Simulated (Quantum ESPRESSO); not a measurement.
# ZrO2 (Cubic zirconia): phonons by level of theory, part 6 of 6

Wanted: the same phonon run on ZrO2 (Cubic zirconia) at several levels.

Quantum ESPRESSO 7.5; DFT LDA, scalar-relativistic, plane waves, PseudoDojo norm-conserving pseudopotentials.

So far, mean static dielectric tensor (ions relaxed, fixed cell): step 6 (zone-centre analysis) 36.5; step 11 (PBE PseudoDojo norm-conserving, cell volume +5.4 %) 48.5; step 17 (optB88-vdW GBRV ultrasoft, cell volume +5.1 %, cutoff 45 Ry) 42.4; step 24 (PBE D3(BJ) GBRV ultrasoft, cell volume +3.8 %, cutoff 45 Ry) 42.6.

The database entry behind the starting cell differs from later determinations by our own check (about 0.5 % short), so it need not match the best structure at ambient conditions.

### 25. Check by a frozen phonon, PBE+D3(BJ), GBRV ultrasoft

Level of this step: DFT PBE+D3(BJ), scalar-relativistic, plane waves, GBRV ultrasoft pseudopotentials (Quantum ESPRESSO).

The atoms are moved along one mode, by 0.015 Å at most in any Cartesian component, and the restoring forces give its frequency without the response code: a check of the response kernel of this functional.

Contents of frozen.in:

```
 &control
    calculation='scf',
    prefix='x',
    outdir='./tmp',
    pseudo_dir='./pseudo',
    tprnfor=.true.,
 /
 &system
    ibrav=2,
    celldm(1)=9.61295131,
    nat=3,
    ntyp=2,
    ecutwfc=45.0,
    ecutrho=270.0,
    occupations='fixed',
    nbnd=14,
    vdw_corr='grimme-d3',
    dftd3_version=4,
    dftd3_threebody=.false.,
 /
 &electrons
    conv_thr=1.0d-11,
    mixing_beta=0.7,
    electron_maxstep=100,
 /
ATOMIC_SPECIES
 Zr     91.2240  Zr.upf
 O      15.9990  O.upf
ATOMIC_POSITIONS crystal
 Zr     0.000000000   0.000000000   0.000000000
 O      0.746900964   0.753099036   0.752798402
 O      0.253099036   0.246900964   0.247201598
K_POINTS automatic
 8 8 8 0 0 0
```

Command:

```bash
$ OMP_NUM_THREADS=1 mpirun -n 4 pw.x -nk 4 -in frozen.in > frozen.out
```

The log of the run:

```text
[banners, grids, parts of the stress and lines that vanish by symmetry left out]
[banner, memory and clock lines left out]
Program PWSCF v.7.5

[...]
kinetic-energy cutoff     =      45.0000  Ry
     charge density cutoff     =     270.0000  Ry
     scf convergence threshold =      1.0E-11
[...]
Exchange-correlation= SLA  PW   PBE  PBE
                           (   1   4   3   4   0   0   0)
[...]
2 Sym. Ops., with inversion, found
[...]
number of k points=   260
[...]
End of self-consistent calculation
[...]
highest occupied, lowest unoccupied level (ev):    12.2805   15.6485
!    total energy              =    -164.26043141 Ry
[...]
convergence has been achieved in  15 iterations
[...]
atom    1 type  1   force =     0.00000000    0.00000000    0.00000000
     atom    2 type  2   force =    -0.00055665   -0.01093240    0.00001769
     atom    3 type  2   force =     0.00055665    0.01093240   -0.00001769
     Total force =     0.015481     Total SCF correction =     0.000000

     XML data file, charge density, pseudopotentials, collected wavefunctions
```

Run time: 19 s. Hardware: 4 MPI ranks of Intel Xeon 6975P-C (Granite Rapids), shared host; 75 s of CPU time.

Read from the output:

```
gap on the k-mesh              : 3.368 eV
frequency from the forces      : 564.4 cm⁻¹
frequency from linear response : 564.1 cm⁻¹
```

The forces give 564.4 cm⁻¹ against 564.1 cm⁻¹ from linear response after the sum rule.

### 26. Check by a frozen phonon, PBE+D3(BJ), GBRV ultrasoft

The atoms are moved along one mode, by 0.015 Å at most in any Cartesian component, and the restoring forces give its frequency without the response code: a check of the response kernel of this functional.

frozen.in, as its differences from that of step 25:

```diff
@@ -29,5 +29,5 @@
 ATOMIC_POSITIONS crystal
- Zr     0.000000000   0.000000000   0.000000000
- O      0.746900964   0.753099036   0.752798402
- O      0.253099036   0.246900964   0.247201598
+ Zr     0.001298140  -0.001192364  -0.000876280
+ O      0.746298996   0.753398901   0.752498537
+ O      0.246298996   0.253398901   0.252498537
 K_POINTS automatic
```

The log of the run:

```text
[banners, grids, parts of the stress and lines that vanish by symmetry left out]
[banner, memory and clock lines left out]
Program PWSCF v.7.5

[...]
kinetic-energy cutoff     =      45.0000  Ry
     charge density cutoff     =     270.0000  Ry
     scf convergence threshold =      1.0E-11
[...]
Exchange-correlation= SLA  PW   PBE  PBE
                           (   1   4   3   4   0   0   0)
[...]
number of k points=   260
[...]
End of self-consistent calculation
[...]
highest occupied, lowest unoccupied level (ev):    12.2799   15.6494
!    total energy              =    -164.26066379 Ry
[...]
convergence has been achieved in  15 iterations
[...]
atom    1 type  1   force =     0.00079915    0.00391717   -0.00020068
     atom    2 type  2   force =    -0.00041632   -0.00196200    0.00016703
     atom    3 type  2   force =    -0.00038283   -0.00195517    0.00003365
     Total force =     0.004903     Total SCF correction =     0.000000

     XML data file, charge density, pseudopotentials, collected wavefunctions
```

The job ended after 16 s (4 MPI ranks).

Numbers from this step:

* gap on the k-mesh: 3.370 eV
* frequency from the forces: 238.9 cm⁻¹
* frequency from linear response: 238.4 cm⁻¹

The forces give 238.9 cm⁻¹ against 238.4 cm⁻¹ from linear response after the sum rule.

### 27. The ladder

Simple sum rule. Levels:

```
functional                  potentials  ecutwfc (Ry)  k mesh  volume (Å³/atom)  pressure (GPa)  gap (eV)  optical mode 1 (cm⁻¹)  optical mode 2 (cm⁻¹)  optical mode 3 (cm⁻¹)  optical mode 4 (cm⁻¹)  optical mode 5 (cm⁻¹)  optical mode 6 (cm⁻¹)  mean ε∞  CPU time (s)
       LDA  PseudoDojo norm-conserving            84   8x8x8             10.57           -0.04     3.358                    265                    265                    265                  582.8                  582.8                  582.8     5.77         424.8
       PBE  PseudoDojo norm-conserving            84   8x8x8             11.14           -0.04     3.328                  219.3                  219.3                  219.3                  550.5                  550.5                  550.5    5.779         397.4
optB88-vdW              GBRV ultrasoft            45   8x8x8             11.11            0.16     3.345                  236.8                  236.8                  236.8                  561.2                  561.2                  561.2    5.758         440.3
PBE+D3(BJ)              GBRV ultrasoft            45   8x8x8             10.97            0.15     3.371                  238.4                  238.4                  238.4                  564.1                  564.1                  564.1    5.782         212.8
```

### 28. Outcome

| Quantity | Value |
| --- | --- |
| space group after relaxation | Fm-3m |
| volume per atom | 10.6 Å³ |
| gap on the k-mesh | 3.36 eV |
| highest optical zone-centre mode (no LO-TO term) | 582.8 cm⁻¹ |
| lowest optical zone-centre mode | 265.0 cm⁻¹ |
| highest mode moved by the LO-TO term | 666.7 cm⁻¹ |
| mean high-frequency dielectric constant | 5.77 |
| largest Born charge in size (third of the trace) | 5.74 e |
| mean static dielectric constant | 36.5 |
| imaginary optical modes at the zone centre, first level (no q mesh in this session) | none |
| highest listed optical mode, LDA with PseudoDojo NC | 582.8 cm⁻¹ |
| highest listed optical mode, PBE with PseudoDojo NC | 550.5 cm⁻¹ |
| highest listed optical mode, optB88-vdW with GBRV ultrasoft | 561.2 cm⁻¹ |
| highest listed optical mode, PBE+D3(BJ) with GBRV ultrasoft | 564.1 cm⁻¹ |

In words: Counted from their means, the levels span 5.2 % in volume and 5.7 % in the highest listed mode. Levels with a larger cell give a softer mode. At the LDA level the optical modes of ZrO2 (Cubic zirconia) at the zone centre (no LO-TO term) run from 265 to 583 cm⁻¹. Along the directions run, the highest mode that the macroscopic field moves lies at 667 cm⁻¹. Lattice motion raises the mean dielectric constant from 5.770 to 36.53. The Born charge of Zr is 5.742 e against a formal charge of +4: displacements drive charge along the bonds, a mark of mixed ionic and covalent bonding and of large LO-TO splittings. Of the 6 optical modes, 3 are infrared active alone and 3 are Raman active alone; inversion symmetry keeps the two sets apart. These are harmonic frequencies at zero temperature: anharmonic shifts and linewidths and thermal expansion are left out.

[Host names and launcher messages were left out of these logs when they were recorded.]

[Logs are printed without paths, hosts, clocks, repeated set-up lines and the standing remarks that a program may print on its own settings, such as how far it seeks lower states.]

[Hosts, paths, dates, database ids (printed as entryN), source tags and the programs' standing remarks are cut or masked in the printed files.]
